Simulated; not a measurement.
**Bands by layer and vacuum level of the (111) face of bcc Rb (12-atom slab)**

Wanted: the bands by layer, the work function or ionisation potential, and valence spectra of the (111) face of bcc Rb (12-atom slab).

Calculated with an electronic-structure code; DFT, PBEsol, plane-wave PAW, default files, scalar-relativistic.

Most raw output is cut from this account.

The database entry behind the starting cell lists a temperature near 78 K, so it need not match the best structure at ambient conditions.

### Step 1. Set-up

It takes space group Im-3m (No. 229, cubic). Conventional cell: a = 5.605 Å, b = 5.605 Å, c = 5.605 Å, α = 90.00°, β = 90.00°, γ = 90.00°. Rb has 8 Rb at 4.85 Å nearest.

Structure file:

```cif
data_structure
_symmetry_space_group_name_H-M 'Im-3m'
_symmetry_Int_Tables_number 229
_cell_length_a 5.6050
_cell_length_b 5.6050
_cell_length_c 5.6050
_cell_angle_alpha 90.000
_cell_angle_beta 90.000
_cell_angle_gamma 90.000
_cell_volume 176.09
loop_
_atom_site_label
_atom_site_type_symbol
_atom_site_symmetry_multiplicity
_atom_site_Wyckoff_symbol
_atom_site_fract_x
_atom_site_fract_y
_atom_site_fract_z
_atom_site_occupancy
Rb1 Rb 2 a 0.00000 0.00000 0.00000 1
```

### Step 2. The crystal that the slab is cut from

The crystal itself, as given and without relaxation, is the reference for what the surface changes.

The input, input.yaml:

```yaml
crystal:
  lattice:
    - [-2.8025, 2.8025, 2.8025]
    - [2.8025, -2.8025, 2.8025]
    - [2.8025, 2.8025, -2.8025]
  atoms:
    - { symbol: Rb, position: [0.0, 0.0, 0.0] }
kpoints:
  mp_grid: { grid: [6, 6, 6] }
scf:
  occupations: { method: fermi_dirac, width: 0.05 }
  n_extra_bands: 4
hamiltonian:
  xc: pbesol
  pseudopotentials: { kind: paw }
output:
  forces: true
  stress: true
```

On the command line:

```
$ dft run input.yaml --threads 4 --pin off --max-ram 12288MiB --backend cpu --events-out ev --progress --plain --runs-dir out
```

It took 0.35 s on 4 threads of Arm Neoverse V2, shared host; peak memory 0.29 GiB.

Numbers from this step:

```yaml
free_energy: -3216.9833 eV
energy_at_zero_smearing: -3216.9754 eV
smearing_term_ts: 0.01578 eV
fermi_energy: 2.025 eV
symmetry_operations: 48
pressure: -0.03420 GPa
```

The run ends at a pressure of -0.03 GPa.

### Step 3. Relaxation

System of this step: Rb. The cell holds 12 atoms: 12 Rb. Cell: a = 7.927 Å, b = 7.927 Å, c = 33.798 Å, α = 90.0°, β = 90.0°, γ = 60.0°. It derives from Rb. How the cell was made: stoichiometric; both faces alike. Regions: L1, 1 atom (1 Rb); L2, 1 atom (1 Rb); L3, 1 atom (1 Rb); mid, 2 atoms (2 Rb); rest, 7 atoms (7 Rb). Vacuum lies along c.

The cut or typed positions aren't at rest, and spectra shift with geometry, so the relaxation comes first. 4 atoms are held to stand for the bulk.

The input, input.yaml:

```yaml
crystal:
  lattice:
    - [7.9266670171, 0.0, 0.0]
    - [3.9633335086, 6.8646950041, 0.0]
    - [0.0, 0.0, 33.7982654234]
  atoms:
    - { symbol: Rb, position: [0.0, 0.0, 0.763301462] }
    - { symbol: Rb, position: [0.333333333, 0.333333333, 0.715428469] }
    - { symbol: Rb, position: [0.666666667, 0.666666667, 0.667555476] }
    - { symbol: Rb, position: [0.0, 0.0, 0.619682483] }
    - { symbol: Rb, position: [0.333333333, 0.333333333, 0.57180949] }
    - { symbol: Rb, position: [0.666666667, 0.666666667, 0.523936497] }
    - { symbol: Rb, position: [0.0, 0.0, 0.476063503] }
    - { symbol: Rb, position: [0.333333333, 0.333333333, 0.42819051] }
    - { symbol: Rb, position: [0.666666667, 0.666666667, 0.380317517] }
    - { symbol: Rb, position: [0.0, 0.0, 0.332444524] }
    - { symbol: Rb, position: [0.333333333, 0.333333333, 0.284571531] }
    - { symbol: Rb, position: [0.666666667, 0.666666667, 0.236698538] }
kpoints:
  mp_grid: { grid: [6, 6, 1] }
scf:
  occupations: { method: fermi_dirac, width: 0.05 }
  n_extra_bands: 11
hamiltonian:
  xc: pbesol
  pseudopotentials: { kind: paw }
output:
  forces: true
  write_potential: true
  volumetric_format: []
relax:
  f_tol: 0.03
  max_steps: 45
  constraints: [{ sites: [4, 5, 6, 7] }]
```

Run time: 52 s. Hardware: 4 threads; peak memory 2.9 GiB; 3.4 min of CPU time.

Step by step:

```csv
step,energy less that of the first step (eV),largest force component (eV/Å)
1,0.0000,0.0485
2,-0.0028,0.0458
3,-0.0208,0.0109
4,-0.0224,0.0118
5,-0.0228,0.0032
```

The run keeps the 12 symmetry operations that it works with, so distortions that break them were not tested.

The atoms that moved most (Å):

```csv
atom,dx,dy,dz,length
Rb12,0.000,0.000,0.327,0.327
Rb1,0.000,0.000,-0.327,0.327
Rb11,0.000,0.000,0.137,0.137
Rb2,0.000,0.000,-0.137,0.137
Rb4,0.000,0.000,-0.125,0.125
Rb9,0.000,0.000,0.125,0.125
Rb3,0.000,0.000,0.103,0.103
Rb10,0.000,0.000,-0.103,0.103
```

Final coordinates:

```cif
data_structure
_symmetry_space_group_name_H-M 'P 1'
_symmetry_Int_Tables_number 1
_cell_length_a 7.9267
_cell_length_b 7.9267
_cell_length_c 33.7983
_cell_angle_alpha 90.000
_cell_angle_beta 90.000
_cell_angle_gamma 60.000
_cell_volume 1839.10
loop_
_atom_site_label
_atom_site_type_symbol
_atom_site_fract_x
_atom_site_fract_y
_atom_site_fract_z
_atom_site_occupancy
Rb1 Rb 0.00000 0.00000 0.75362 1
Rb2 Rb 0.33333 0.33333 0.71138 1
Rb3 Rb 0.66667 0.66667 0.67060 1
Rb4 Rb 0.00000 0.00000 0.61597 1
Rb5 Rb 0.33333 0.33333 0.57181 1
Rb6 Rb 0.66667 0.66667 0.52394 1
Rb7 Rb 0.00000 0.00000 0.47606 1
Rb8 Rb 0.33333 0.33333 0.42819 1
Rb9 Rb 0.66667 0.66667 0.38403 1
Rb10 Rb 0.00000 0.00000 0.32940 1
Rb11 Rb 0.33333 0.33333 0.28862 1
Rb12 Rb 0.66667 0.66667 0.24638 1
```

This step gave:

| Property | Result |
| --- | --- |
| free energy | -38603.1524 eV |
| energy at zero smearing | -38603.0990 eV |
| smearing term TS | 0.1069 eV |
| Fermi energy | 0.2984 eV |
| symmetry operations | 12 |
| work function, upper face | 2.119 eV |
| work function, lower face | 2.119 eV |

The relaxation ends 1.9 meV an atom lower, with a largest force component of 0.0032 eV/Å on the free atoms.

### Step 4. Bands by layer

The main run: bands along the zone's path, each state's share in the top and middle regions, the DOS and the planar potential.

The input, input.yaml:

```yaml
crystal:
  lattice:
    - [7.9266670171, 0.0, 0.0]
    - [3.9633335086, 6.8646950041, 0.0]
    - [0.0, 0.0, 33.7982654234]
  atoms:
    - { symbol: Rb, position: [0.0, 0.0, 0.7536247911] }
    - { symbol: Rb, position: [0.3333333333, 0.3333333333, 0.7113830095] }
    - { symbol: Rb, position: [0.6666666667, 0.6666666667, 0.6706014971] }
    - { symbol: Rb, position: [0.0, 0.0, 0.6159747204] }
    - { symbol: Rb, position: [0.3333333333, 0.3333333333, 0.57180949] }
    - { symbol: Rb, position: [0.6666666667, 0.6666666667, 0.523936497] }
    - { symbol: Rb, position: [0.0, 0.0, 0.476063503] }
    - { symbol: Rb, position: [0.3333333333, 0.3333333333, 0.42819051] }
    - { symbol: Rb, position: [0.6666666667, 0.6666666667, 0.3840252796] }
    - { symbol: Rb, position: [0.0, 0.0, 0.3293985029] }
    - { symbol: Rb, position: [0.3333333333, 0.3333333333, 0.2886169905] }
    - { symbol: Rb, position: [0.6666666667, 0.6666666667, 0.2463752089] }
kpoints:
  mp_grid: { grid: [6, 6, 1] }
scf:
  occupations: { method: fermi_dirac, width: 0.05 }
  n_extra_bands: 54
hamiltonian:
  xc: pbesol
  pseudopotentials: { kind: paw }
output:
  forces: true
  write_potential: true
  volumetric_format: []
  efg: { contact_densities: true }
  dos:
    projected: true
    de: 0.05
    e_range: [-30, 12]
    method: { smearing: { sigma: 0.15, scheme: gaussian } }
  eigenstates:
    kpoints:
      - [-0.33333333, 0.33333333, 0.0]
      - [-0.375, 0.3125, 0.0]
      - [-0.41666667, 0.29166667, 0.0]
      - [-0.45833333, 0.27083333, 0.0]
      - [0.5, 0.25, 0.0]
      - [0.45833333, 0.22916667, 0.0]
      # [... 30 more points ...]
      - [-0.375, 0.25, 0.0]
      - [-0.35416667, 0.29166667, 0.0]
    e_range: [-8.0, 4.0]
    unfold:
      supercell_matrix: [[1, 0, 0], [0, 1, 0], [0, 0, 1]]
      layers:
        axis: 3
        edges: [0.128026, 0.309008, 0.437367, 0.562633, 0.690991, 0.871973]
```

Run time: 2.8 min. Hardware: 4 threads; peak memory 6.2 GiB.

This step gave:

- Fermi energy: 0.2985 eV
- zero of energy: Fermi level
- share of occupied states in no projected shell: 0.0034 of the occupied states in the window
- DOS at the Fermi level: 12.92 states/eV/cell

A(k,E), total over k along the path and E. Zero: Fermi level.

Ten even steps from '0' (0.0 eV⁻¹) to '9' (18.5 eV⁻¹), each cell a mean:
```
666666677777777777766555555666
777777766666666666677777777777
888776665555555556667789988888
776666666666666666666655566667
445566677789998876655544555544
333333445566566665555555443333
333333443221112233333333333333
333333211111111111222222233333
332211111111111111111222223333
011111111111111111111111111100
000000111111111111100000000000
000000000000000000000000000000
000000000000000000000000000000
000000000000000000000000000000
000000000000000000000000000000
000000000000000000000000000000
000000000000000000000000000000
000000000000000000000000000000
000000000000000000000000000000
000000000000000000000000000000
000000000000000000000000000000
000000000000000000000000000000
```
Columns: k along the path (Å⁻¹) from 0 to 1.25; rows upwards: E (eV) from -7.7 to 3.7.

A(k,E), top over k along the path and E. Zero: Fermi level.

Ten even steps from '0' (0.01 eV⁻¹) to '9' (3.12 eV⁻¹), each cell a mean:
```
777777788888888888776666656677
777888888889999888888877788777
999888877778888777788999999999
888888888899999888888777777788
555667788899999887776666666655
444445555554445555555555554444
444444433221112223333333344444
444332211111111111222333333444
222211111111111111112222222222
000111111111111111111111110000
000000001111111110000000000000
000000000000000000000000000000
000000000000000000000000000000
000000000000000000000000000000
000000000000000000000000000000
000000000000000000000000000000
000000000000000000000000000000
000000000000000000000000000000
000000000000000000000000000000
000000000000000000000000000000
000000000000000000000000000000
000000000000000000000000000000
```
Columns: k along the path (Å⁻¹) from 0 to 1.25; rows upwards: E (eV) from -7.7 to 3.7.

A(k,E), middle over k along the path and E. Zero: Fermi level.

Ten even steps from '_' (0.01 eV⁻¹) to '@' (3.99 eV⁻¹), each cell a mean:
```
----====--====++********************++====------------------
++++++++++****++++++==========++++++++++++++======++++++++++
********++++======----------------====++++**########********
**++++========++++++==========++++++++++++++========++++++**
--====++++++******##%%@@@@@@%%##**++++====================--
::::::::----====++++**************++++==============--::::::
::::--------------::::........::------------------::--::::::
------------::......................::::::::::::::----------
------::..........________________......::::::::::::::------
__........................................................__
____________............................____________________
____________________________________________________________
____________________________________________________________
____________________________________________________________
____________________________________________________________
____________________________________________________________
____________________________________________________________
____________________________________________________________
____________________________________________________________
____________________________________________________________
____________________________________________________________
____________________________________________________________
```
Columns: k along the path (Å⁻¹) from 0 to 1.25; rows upwards: E (eV) from -7.7 to 3.7.

Peaks of A(k,E) at the labelled points: for each region the eleven nearest the zero at most, each over 6 % of that point's highest, and the highest may be left out; weight and spread sum the levels within three half widths or 0.3 eV, so near peaks share levels. Peaks of the spectral function, the first 40 of 62 rows:

```csv
point,weight on,E (eV),A (1/eV),weight near the peak,rms spread of levels (eV)
K,total,-0.52,8.55,9,0.253
K,total,-0.12,7.602,11,0.4
K,total,0.36,7.119,8,0.389
K,total,0.96,7.208,8,0.388
K,total,1.4,8.988,13,0.37
K,total,1.86,14.51,16,0.334
K,total,2.68,16.64,20,0.339
K,total,3.36,12.86,16,0.343
K,top,-0.46,1.337,1.416,0.236
K,top,-0.1,1.605,1.88,0.338
K,top,0.36,1.55,1.884,0.398
K,top,0.94,1.673,1.877,0.38
K,top,1.38,1.876,2.416,0.374
K,top,2.24,3.183,3.746,0.316
K,top,3.38,2.318,2.955,0.348
K,middle,-0.7,1.964,2.085,0.294
K,middle,-0.1,1.853,1.539,0.27
K,middle,0.34,1.253,1.663,0.377
K,middle,0.96,1.205,1.299,0.388
K,middle,1.84,3.013,2.756,0.312
K,middle,2.64,3.293,2.851,0.207
K,middle,3.4,1.536,1.984,0.37
Γ,total,-1.72,2.818,3,0.286
Γ,total,-1.26,2.52,3,0.419
Γ,total,-0.68,2.507,2,0.293
Γ,total,0,2.953,2,0.302
Γ,total,1.18,22.04,22,0.274
Γ,total,2.48,10.72,13,0.359
Γ,total,3.1,13.41,16,0.322
Γ,top,-1.68,0.468,0.499,0.264
Γ,top,-1.26,0.559,0.671,0.409
Γ,top,-0.68,0.556,0.485,0.293
Γ,top,-0.02,0.6,0.224,0
Γ,top,1.64,3.587,4.286,0.321
Γ,top,2.68,2.715,3.324,0.314
Γ,top,3.1,3.217,3.682,0.317
Γ,middle,-1.94,0.662,0.386,0.077
Γ,middle,-1.26,0.628,0.475,0.309
Γ,middle,-0.68,0.405,0.436,0.27
Γ,middle,0,0.559,0.34,0.301
```

The DOS has structure finer than the step of the table below, so its rows give means over 1 eV, whole bins alone (the curve runs from -30.0 to 3.73 eV). Peaks (eV: height): total -28.9: 65.0, -13.0: 187, 2.6: 32.5; Rb 4p -13.0: 187; Rb 5s -0.5: 9.00, 0.0: 11.8; Rb 5p* 1.3: 26.2, 2.6: 31.8, 3.2: 30.6; Rb 4s -28.9: 64.7.

* holds the states left over by the projection beside any projected weight of its own. The DOS by E, zero at the Fermi level; means over each step; values in states/eV/cell:

```csv
E (eV),total,Rb 4p,Rb 5s,Rb 5p*,Rb 4s
-29,23.9,3.6e-4,0.105,0,23.8
-28,0.0612,0,3.0e-4,0,0.0609
-27,0,0,0,0,0
-26,0,0,0,0,0
-25,0,0,0,0,0
-24,0,0,0,0,0
-23,0,0,0,0,0
-22,0,0,0,0,0
-21,0,0,0,0,0
-20,0,0,0,0,0
-19,0,0,0,0,0
-18,0,0,0,0,0
-17,0,0,0,0,0
-16,0,0,0,0,0
-15,0,0,0,0,0
-14,0.725,0.724,0.00152,0,0
-13,71.3,71.1,0.200,0,0
-12,0.0209,0.0208,3.4e-5,0,0
-11,0,0,0,0,0
-10,0,0,0,0,0
-9,0,0,0,0,0
-8,0,0,0,0,0
-7,0,0,0,0,0
-6,0,0,0,0,0
-5,0,0,0,0,0
-4,0,0,0,0,0
-3,0,0,0,0,0
-2,1.22,0,1.21,0.0134,0
-1,6.05,0,5.88,0.168,0
0,11.0,0,9.67,1.34,0
1,20.2,0,4.00,16.2,0
2,26.0,0,1.00,25.0,0
3,29.4,0,0.672,28.8,0
```

(Continued in part 2 of 2.)

[Logs are printed without paths, hosts, clocks, repeated set-up lines and the standing remarks that a program may print on its own settings, such as how far it seeks lower states.]

[Hosts, paths, dates, database ids (printed as entryN), source tags and the programs' standing remarks are cut or masked in the printed files.]

[Maps of the electrostatic potential energy from the program leave out the sawtooth potential of an applied field or a dipole correction, so their vacuum need not be flat; work functions include it.]
